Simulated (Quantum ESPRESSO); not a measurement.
## Core-hole calculation of the O K edge in CdH2O2 (C2)

Aim: the near-edge shape at the O K edge of CdH2O2 (C2), and what the core hole does to it.

Program: Quantum ESPRESSO 7.5. Level of theory: X-ray absorption near-edge structure, plane-wave PAW LDA, one-electron final states by a Lanczos continued fraction. Results are calculated unless marked as measured.

## (1) Starting point

The structure is monoclinic, space group C2 (No. 5). The conventional cell has a = 6.238 Å, b = 3.538 Å, c = 4.805 Å, α = 90.00°, β = 95.12°, γ = 90.00°. Nearest to Cd lie 6 O at 2.31 to 2.39 Å. Nearest to O lie 2 H at 0.98 to 2.21 Å and 3 Cd at 2.31 to 2.39 Å. Nearest to H lie 1 O at 0.98 Å. Farther neighbours and most contacts between anions are not listed.

## (2) The field without a hole

The ground state comes first: it tells whether the system has a gap, which decides how the excited electron is treated.

scf.in

```
&control
   calculation='scf', prefix='x', pseudo_dir='../pp', outdir='tmp', tprnfor=.true.
/
&system
   ibrav=0, nat=5, ntyp=4, nbnd=17
   ecutwfc=50, ecutrho=560
   occupations='smearing', smearing='mv', degauss=0.015
/
&electrons
   conv_thr=5.0e-08, electron_maxstep=120
   mixing_beta=0.5
/
ATOMIC_SPECIES
Cd 1.0 Cd.lda-n-kjpaw.UPF
O3 1.0 O.lda-n-kjpaw.UPF
O 1.0 O.lda-n-kjpaw.UPF
H 1.0 H.lda-n-kjpaw.UPF
CELL_PARAMETERS angstrom
  3.11881900 -1.76919100 0.00000000
  3.11881900 1.76919100 0.00000000
  -0.42858600 0.00000000 4.78607400
ATOMIC_POSITIONS crystal
Cd   0.02282200 0.97717800 0.00000000
O3   0.72164200 0.66514500 0.23594900
O    0.33485500 0.27835800 0.76405100
H    0.82592500 0.58910400 0.43048000
H    0.41089600 0.17407500 0.56952000
K_POINTS automatic
9 9 6 0 0 0
```

Cd.lda-n-kjpaw.ld1.in

```
&input
   title='Cd', zed=48., rel=1, iswitch=3, dft='PZ',
   config='[Kr] 5s2 5p0.5 4d9.5'
/
&inputp
   file_pseudopw='Cd.lda-n-kjpaw.UPF', author='',
   lpaw=.true.,
   pseudotype=3,
   lloc=-1,
   rcloc=2.4,
   which_augfun='PSQ',
   rmatch_augfun_nc=.true.,
   nlcc=.true.,
   new_core_ps=.true.,
   rcore=1.8,
   tm=.true.,
   lgipaw_reconstruction=.true., use_paw_as_gipaw=.true.
/
6
5S  1  0  2.00  0.00  1.60  2.30  0.0
5S  1  0  0.00  6.00  1.60  2.30  0.0
5P  2  1  0.50  0.00  1.60  2.30  0.0
5P  2  1  0.00  8.00  1.60  2.30  0.0
4D  3  2  9.50  0.00  0.75  1.80  0.0
4D  3  2  0.00  4.30  0.75  1.80  0.0
```

O.lda-n-kjpaw.ld1.in

```
&input
   title='O', zed=8., rel=1, iswitch=3, dft='PZ',
   config='[He] 2s2 2p4'
/
&inputp
   file_pseudopw='O.lda-n-kjpaw.UPF', author='',
   lpaw=.true.,
   pseudotype=3,
   lloc=-1,
   rcloc=1.1,
   which_augfun='PSQ',
   rmatch_augfun_nc=.true.,
   nlcc=.true.,
   new_core_ps=.true.,
   rcore=0.7,
   tm=.true.,
   lgipaw_reconstruction=.true., use_paw_as_gipaw=.true.
/
4
2S  1  0  2.00  0.00  1.00  1.30  0.0
2S  1  0  0.00  1.00  1.00  1.30  0.0
2P  2  1  4.00  0.00  0.90  1.35  0.0
2P  2  1  0.00  0.05  0.90  1.35  0.0
```

H.lda-n-kjpaw.ld1.in

```
&input
   title='H', zed=1., rel=1, iswitch=3, dft='PZ',
   config='1s1 2p-2'
/
&inputp
   file_pseudopw='H.lda-n-kjpaw.UPF', author='',
   lpaw=.true.,
   pseudotype=3,
   lloc=1,
   which_augfun='PSQ',
   rmatch_augfun_nc=.true.,
   tm=.true.,
   lgipaw_reconstruction=.true., use_paw_as_gipaw=.true.
/
3
1S  1  0  1.00  0.00  0.80  1.00  0.0
1S  1  0  0.00  0.05  0.80  1.00  0.0
2P  2  1 -1.00  0.05  0.75  0.75  0.0
```

On the command line:

```sh
> OMP_NUM_THREADS=1 mpirun --oversubscribe --bind-to none -np 4 pw.x -nk 4 -in scf.in > scf.out
```

The log of the run:

```text
     [... banner and references ...]
G-vector sticks info
     --------------------

     Using Slab Decomposition

     bravais-lattice index     =            0
     lattice parameter (alat)  =       6.7759  a.u.
     unit-cell volume          =     356.4272 (a.u.)^3
     number of atoms/cell      =            5
     number of atomic types    =            4
     number of electrons       =        26.00
     number of Kohn-Sham states=           17
     kinetic-energy cutoff     =      50.0000  Ry
     charge density cutoff     =     560.0000  Ry
     scf convergence threshold =      5.0E-08
     mixing beta               =       0.5000
     number of iterations used =            8  plain     mixing
     Exchange-correlation= SLA  PZ   NOGX NOGC
                           (   1   1   0   0   0   0   0)

     celldm(1)=   6.775945  celldm(2)=   0.000000  celldm(3)=   0.000000
     celldm(4)=   0.000000  celldm(5)=   0.000000  celldm(6)=   0.000000

     crystal axes: (cart. coord. in units of alat)
               a(1) = (   0.869800  -0.493405   0.000000 )
               a(2) = (   0.869800   0.493405   0.000000 )
               a(3) = (  -0.119527   0.000000   1.334776 )

     reciprocal axes: (cart. coord. in units 2 pi/alat)
               b(1) = (  0.574845 -1.013366  0.051477 )
               b(2) = (  0.574845  1.013366  0.051477 )
               b(3) = ( -0.000000  0.000000  0.749189 )

     PseudoPot. #1 for Cd:     Pseudo is Projector augmented-wave + core cor, Zval = 12.0

     ../pp/O.lda-n-kjpaw.UPF
     Pseudo is Projector augmented-wave + core cor, Zval =  6.0
     Shape of augmentation charge: PSQ
     Using radial grid of 1095 points,  4 beta functions with:
                l(1) =   0
                l(2) =   0
                l(3) =   1
                l(4) =   1
     Q(r) pseudized with 0 coefficients

     ../pp/O.lda-n-kjpaw.UPF
     Pseudo is Projector augmented-wave + core cor, Zval =  6.0
     Shape of augmentation charge: PSQ
     Using radial grid of 1095 points,  4 beta functions with:
                l(1) =   0
                l(2) =   0
                l(3) =   1
                l(4) =   1
     Q(r) pseudized with 0 coefficients

     ../pp/H.lda-n-kjpaw.UPF
     Pseudo is Projector augmented-wave, Zval =  1.0
     Shape of augmentation charge: PSQ
     Using radial grid of  929 points,  2 beta functions with:
                l(1) =   0
                l(2) =   0
     Q(r) pseudized with 0 coefficients

     atomic species   valence    mass     pseudopotential
     Cd               12.00     1.00000     Cd( 1.00)
     O3                6.00     1.00000     O ( 1.00)
     O                 6.00     1.00000     O ( 1.00)
     H                 1.00     1.00000     H ( 1.00)

     No symmetry found

   Cartesian axes

     site n.     atom                  positions (alat units)
         1        Cd     tau(   1) = (   0.8697996   0.4708842   0.0000000  )
         2        O3     tau(   2) = (   1.1780244  -0.0278759   0.3149391  )
         3        O      tau(   3) = (   0.4420475  -0.0278759   1.0198370  )
         4        H      tau(   4) = (   1.1793375  -0.1168487   0.5745944  )
         5        H      tau(   5) = (   0.4407344  -0.1168487   0.7601817  )

     number of k points=   244  Marzari-Vanderbilt smearing, width (Ry)=  0.0150

     Number of k-points >= 100: set verbosity='high' to print them.

     Dense  grid:    79773 G-vectors     FFT dimensions: (  54,  54,  72)

     Smooth grid:    17043 G-vectors     FFT dimensions: (  32,  32,  45)

     Initial potential from superposition of free atoms

     starting charge      25.9965, renormalised to      26.0000
     Starting wfcs are   19 randomized atomic wfcs
     Checking if some PAW data can be deallocated...

     per-process dynamical memory:    84.3 Mb

     Self-consistent Calculation

     iteration #  1     ecut=    50.00 Ry     beta= 0.50
     Davidson diagonalization with overlap
     ethr =  1.00E-02,  avg # of iterations =  4.4

     total energy              =    -455.20490797 Ry
     estimated scf accuracy    <       0.80338946 Ry

     iteration #  2     ecut=    50.00 Ry     beta= 0.50
     Davidson diagonalization with overlap
     ethr =  3.09E-03,  avg # of iterations =  3.9

     WARNING: integrated charge=    26.00032702, expected=    26.00000000

     total energy              =    -455.47172799 Ry
     estimated scf accuracy    <       0.18098499 Ry

     iteration #  3     ecut=    50.00 Ry     beta= 0.50
     Davidson diagonalization with overlap
     ethr =  6.96E-04,  avg # of iterations =  2.5

     WARNING: integrated charge=    26.00012593, expected=    26.00000000

     total energy              =    -455.50570663 Ry
     estimated scf accuracy    <       0.01730110 Ry

     iteration #  4     ecut=    50.00 Ry     beta= 0.50
     Davidson diagonalization with overlap
     c_bands:  1 eigenvalues not converged
     ethr =  6.65E-05,  avg # of iterations = 10.9

     WARNING: integrated charge=    26.00003669, expected=    26.00000000

     total energy              =    -455.51506873 Ry
     estimated scf accuracy    <       0.00308288 Ry

     iteration #  5     ecut=    50.00 Ry     beta= 0.50
     Davidson diagonalization with overlap
     c_bands:  1 eigenvalues not converged
     c_bands:  1 eigenvalues not converged
     ethr =  1.19E-05,  avg # of iterations =  6.6

     total energy              =    -455.51585985 Ry
     estimated scf accuracy    <       0.00026786 Ry

     iteration #  6     ecut=    50.00 Ry     beta= 0.50
     Davidson diagonalization with overlap
     ethr =  1.03E-06,  avg # of iterations =  6.7

     WARNING: integrated charge=    26.00000594, expected=    26.00000000

     total energy              =    -455.51596838 Ry
     estimated scf accuracy    <       0.00007816 Ry

     iteration #  7     ecut=    50.00 Ry     beta= 0.50
     Davidson diagonalization with overlap
     ethr =  3.01E-07,  avg # of iterations =  2.8

     WARNING: integrated charge=    26.00000261, expected=    26.00000000

     total energy              =    -455.51598652 Ry
     estimated scf accuracy    <       0.00000988 Ry

     iteration #  8     ecut=    50.00 Ry     beta= 0.50
     Davidson diagonalization with overlap
     ethr =  3.80E-08,  avg # of iterations =  4.2

     total energy              =    -455.51598963 Ry
     estimated scf accuracy    <       0.00000243 Ry

     iteration #  9     ecut=    50.00 Ry     beta= 0.50
     Davidson diagonalization with overlap
     c_bands:  1 eigenvalues not converged
     ethr =  9.37E-09,  avg # of iterations =  2.6

     End of self-consistent calculation

     Number of k-points >= 100: set verbosity='high' to print the bands.

     the Fermi energy is     4.5613 ev

!    total energy              =    -455.51599033 Ry
     total all-electron energy =    -11480.931137 Ry
     estimated scf accuracy    <       0.00000003 Ry
     smearing contrib. (-TS)   =       0.00000000 Ry
     internal energy E=F+TS    =    -455.51599033 Ry

     The total energy is F=E-TS. E is the sum of the following terms:
     one-electron contribution =     -60.05723748 Ry
     hartree contribution      =      50.04177509 Ry
     xc contribution           =     -38.60726239 Ry
     ewald contribution        =    -113.57782888 Ry
     one-center paw contrib.   =    -293.31543667 Ry

     convergence has been achieved in   9 iterations

     Forces acting on atoms (cartesian axes, Ry/au):

     atom    1 type  1   force =     0.00001678   -0.00240333    0.00003529
     atom    2 type  2   force =     0.00112439    0.00034174   -0.01673946
     atom    3 type  3   force =    -0.00113564    0.00035423    0.01669966
     atom    4 type  4   force =    -0.00086675    0.00084957    0.00539220
     atom    5 type  4   force =     0.00086122    0.00085779   -0.00538769

     Total force =     0.025074     Total SCF correction =     0.000330

     XML data file, charge density, pseudopotentials, collected wavefunctions

=------------------------------------------------------------------------------=
   JOB DONE.
=------------------------------------------------------------------------------=
```

Wall time 36 s (4 MPI ranks of Arm Neoverse V1, shared host); peak memory 0.18 GiB.

Absorbing atoms carry a label of their own (element plus a letter or digit), as the spectrum program needs them as separate species.

The mesh shows a gap of 1.55 eV, so the hole is first treated in a charged cell, without the excited electron.

## (3) Spectrum without a core hole, O atom 2

This cheap baseline ignores the attraction of the hole: it shows the absorber's empty states as they are in the ground state.

The absorber has 1 H at 0.98 Å, 1 Cd at 2.31 Å, 1 Cd at 2.36 Å and 1 Cd at 2.39 Å (distorted tetrahedral, site symmetry 1).

xspectra.in

```
&input_xspectra
   calculation='xanes_dipole', edge='K'
   prefix='x', outdir='tmp', xiabs=2, xe0=4.4124
   xonly_plot=.false., x_save_file='xanes.sav'
   xniter=3000, xcheck_conv=20, xerror=0.005
   xcoordcrys=.false., xepsilon(1)=1, xepsilon(2)=0, xepsilon(3)=0
/
&plot
   xnepoint=413, xemin=-10, xemax=45, terminator=.true., cut_occ_states=.true.
   xgamma=0.4
/
&pseudos
   filecore='../O.wfc'
/
&cut_occ
   cut_desmooth=0.1, cut_stepl=0.05, cut_stepu=0.05, cut_ierror=1e-5
/
7 7 5 0 0 0
```

On the command line:

```sh
> OMP_NUM_THREADS=1 mpirun --oversubscribe --bind-to none -np 4 xspectra.x -nk 4 -in xspectra.in > xspectra.out
```

The log of the run:

```text
     [... banner and references ...]
Reading input_file

     calculation: xanes_dipole

     xepsilon  [cartesian coordinates]:   1.000000   0.000000   0.000000

     xonly_plot: FALSE
        => complete calculation: Lanczos + spectrum plot

     filecore (core-wavefunction file): ../O.wfc

     main plot parameters:
        cut_occ_states: TRUE
        gamma_mode:  constant
        -> using xgamma [eV]:  0.40
        xemin [eV]: -10.00
        xemax [eV]:  45.00
        xnepoint:  413
        xe0 [eV]:   4.412400 (energy zero read in input file)

[...]
Results of STEP 1 successfully written in x_save_file
     x_save_file name:
     ->  xanes.sav
     x_save_file version:  2

     ... End STEP 1 ...

     ... Begin STEP 2 ...

     The spectrum is calculated using the following parameters:
        xe0 [eV]:    4.4124
        the occupied states are elimintate from the spectrum
        xemin [eV]: -10.00
        xemax [eV]:  45.00
        xnepoint:  413
        constant broadening parameter [eV]:    0.400
        Core level energy [eV]:  -543.1
         (from electron binding energy of neutral atoms in X-ray data booklet)

     Cross-section successfully written in xanes.dat

     ... End STEP 2 ...

                                END JOB XSpectra
```

Elapsed: 70 s, on 4 MPI ranks; peak memory 0.13 GiB.

The O K spectrum, O atom 2, no core hole (energy from the lowest empty level; intensity scaled to a mean of 1 over the first 20 eV; the points at xe0, where the cut of filled states can leave a spike, are interpolated; polarised curves are means over the symmetry-equivalent atoms):

```
E (eV)  isotropic  ε ∥ x  ε ∥ y  ε ∥ z
  -2.0       0.04   0.04   0.04   0.03
  -1.0       0.05   0.05   0.05   0.04
   0.0       0.08   0.09   0.09   0.07
   1.0       0.20   0.23   0.24   0.14
   2.0       0.42   0.49   0.48   0.30
   3.0       0.73   0.88   0.82   0.48
   4.0       1.38   1.77   1.57   0.78
   5.0       1.39   1.70   1.36   1.10
   6.0       1.29   1.30   1.30   1.28
   7.0       2.03   1.86   2.15   2.06
   8.0       2.14   1.51   1.95   2.95
   9.0       1.73   1.23   1.27   2.71
  10.0       1.75   1.09   1.11   3.05
  11.0       1.37   1.06   1.04   2.01
  12.0       0.85   0.73   0.95   0.89
  13.0       0.65   0.69   0.74   0.54
  14.0       0.53   0.60   0.50   0.49
  15.0       0.50   0.43   0.50   0.57
  16.0       0.49   0.43   0.48   0.55
  17.0       0.64   0.54   0.59   0.79
  18.0       0.68   0.60   0.53   0.92
  19.0       0.79   0.76   0.62   0.98
  20.0       0.92   0.93   0.76   1.07
  21.0       0.93   0.92   0.78   1.09
  22.0       1.11   1.05   1.08   1.20
  23.0       1.11   1.08   1.19   1.06
  24.0       0.99   1.07   1.10   0.82
  25.0       0.99   1.08   1.03   0.86
  26.0       1.01   0.87   1.22   0.96
  27.0       0.70   0.61   0.64   0.85
  28.0       0.63   0.56   0.60   0.74
  29.0       0.75   0.64   0.80   0.79
  30.0       0.76   0.67   0.73   0.87
  31.0       0.76   0.77   0.67   0.86
  32.0       0.79   0.74   0.76   0.87
```

Main maxima below 24 eV (height): 4.6 eV (1.56), 5.9 eV (1.31), 7.4 eV (2.20), 9.8 eV (1.79) and 21.7 eV (1.15). A K edge sees empty p states on the absorber.

## (4) Another broadening

The final state's lifetime shortens with energy, so measured features broaden above the edge; the saved Lanczos coefficients are redrawn with a width that grows.

xspectra_plot.in

```
&input_xspectra
   calculation='xanes_dipole', edge='K'
   prefix='x', outdir='tmp', xiabs=2, xe0=4.4124
   xonly_plot=.true., x_save_file='xanes.sav'
   xniter=3000, xcheck_conv=20, xerror=0.005
   xcoordcrys=.false., xepsilon(1)=1, xepsilon(2)=0, xepsilon(3)=0
/
&plot
   xnepoint=413, xemin=-10, xemax=45, terminator=.true., cut_occ_states=.true.
   gamma_mode='variable', gamma_energy(1)=4, gamma_energy(2)=25, gamma_value(1)=0.3, gamma_value(2)=2.5
/
&pseudos
   filecore='../O.wfc'
/
&cut_occ
   cut_desmooth=0.1, cut_stepl=0.05, cut_stepu=0.05, cut_ierror=1e-5
/
7 7 5 0 0 0
```

On the command line:

```sh
> OMP_NUM_THREADS=1 xspectra.x -in xspectra_plot.in > xspectra_plot.out
```

The log of the run:

```text
     [... banner and references ...]
Reading input_file
     -------------------------------------------------------------------------

     calculation: xanes_dipole

     xonly_plot: TRUE
        => only the spectrum plot

     main plot parameters:
        cut_occ_states: TRUE
        gamma_mode:  variable
        -> first, constant up to point ( 4.00, 0.30) [eV]
        -> then, linear up to point (25.00, 2.50) [eV]
        -> finally, constant up to xemax
        xemin [eV]: -10.00
        xemax [eV]:  45.00
        xnepoint:  413
[...]
xemin [eV]: -10.00
        xemax [eV]:  45.00
        xnepoint:  413
        energy-dependent broadening parameter:
         -> first, constant up to point ( 4.00, 0.30) [eV]
         -> then, linear up to point (25.00, 2.50) [eV]
         -> finally, constant up to xemax
        Core level energy [eV]:  -543.1
         (from electron binding energy of neutral atoms in X-ray data booklet)

     Cross-section successfully written in xanes.dat

     -------------------------------------------------------------------------
                                END JOB XSpectra
     -------------------------------------------------------------------------
[key lines of the parts left out:]
Fermi level [eV]:   3.6354
```

Wall time 9 s (1 MPI rank); peak memory 0.05 GiB.

With a Lorentzian half width 0.3 eV up to 4 eV, rising linearly to 2.5 eV at 25 eV (counted from xe0, 0.8 eV below the zero used here), the maxima are 4.6 eV (1.54), 7.5 eV (1.93) and 22.5 eV (0.92).

## (5) Supercell without a hole, the energy reference

The photon energy needs a difference of total energies, so the cell and mesh of the coming hole run are first run without a hole.

scf.in

```
&control
   calculation='scf', prefix='x', pseudo_dir='../pp', outdir='tmp', tprnfor=.true.
/
&system
   ibrav=0, nat=15, ntyp=3, nbnd=43
   ecutwfc=50, ecutrho=560
   occupations='fixed'
/
&electrons
   conv_thr=1.5e-07, electron_maxstep=120
   mixing_beta=0.5
/
ATOMIC_SPECIES
Cd 1.0 Cd.lda-n-kjpaw.UPF
O 1.0 O.lda-n-kjpaw.UPF
H 1.0 H.lda-n-kjpaw.UPF
CELL_PARAMETERS angstrom
  2.69023300 -1.76919100 4.78607400
  -0.42858600 3.53838200 4.78607400
  -3.11881900 -5.30757300 0.00000000
ATOMIC_POSITIONS crystal
Cd   0.34094067 0.65905933 0.34094067
Cd   0.67427400 0.32572600 0.67427400
Cd   0.00760733 0.99239267 0.00760733
O    0.78145933 0.45448967 0.39467233
O    0.11479267 0.12115633 0.72800567
O    0.44812600 0.78782300 0.06133900
O    0.57070633 0.19334467 0.95749333
O    0.90403967 0.86001133 0.29082667
O    0.23737300 0.52667800 0.62416000
H    0.89047800 0.54000200 0.47544900
H    0.22381133 0.20666867 0.80878233
H    0.55714467 0.87333533 0.14211567
H    0.52179567 0.04772433 0.93682467
H    0.85512900 0.71439100 0.27015800
H    0.18846233 0.38105767 0.60349133
K_POINTS automatic
4 4 4 0 0 0
```

On the command line:

```sh
> OMP_NUM_THREADS=1 mpirun --oversubscribe --bind-to none -np 4 pw.x -nk 4 -in scf.in > scf.out
```

The log of the run:

```text
     [... banner and references ...]
[banner, memory and clock lines left out]
Found identity + (  0.3333 -0.3333  0.3333) symmetry
     This is a supercell, fractional translations are disabled

     G-vector sticks info

     bravais-lattice index     =            0
     lattice parameter (alat)  =      10.9006  a.u.
     unit-cell volume          =    1069.2817 (a.u.)^3
     number of atoms/cell      =           15
     number of atomic types    =            3
[...]
Forces acting on atoms (cartesian axes, Ry/au):

     atom    1 type  1   force =     0.00000275   -0.00240344   -0.00000383
     atom    2 type  1   force =    -0.00001461   -0.00239923   -0.00000179
     atom    3 type  1   force =     0.00000190   -0.00241034    0.00000052
[...]
atom   14 type  3   force =     0.00086595    0.00079637   -0.00543509
     atom   15 type  3   force =     0.00086638    0.00079515   -0.00543915

     Total force =     0.044823     Total SCF correction =     0.000268

     XML data file, charge density, pseudopotentials, collected wavefunctions
[key lines of the parts left out:]
!    total energy              =   -1366.54793886 Ry
convergence has been achieved in  14 iterations
```

Elapsed: 2.2 min, on 4 MPI ranks; peak memory 0.38 GiB.

Reference energy: -468618.077 eV with the cores included.

(Continued in part 2 of 5.)

[Banner, clock and machine lines of the logs are left out without a mark of their own.]

[Logs are printed without paths, hosts, clocks, repeated set-up lines and the standing remarks that a program may print on its own settings, such as how far it seeks lower states.]

[Hosts, paths, dates, database ids (printed as entryN), source tags and the programs' standing remarks are cut or masked in the printed files.]

[Lists of maxima count a maximum above −3 eV only where it reaches 4 % of the highest in the window and stands out from its surroundings by 2 % of it (1.5 % where it reaches 55 %); shoulders and weaker maxima are passed over, and of the rest the first, up to two pre-edge ones and the few strongest are named.]
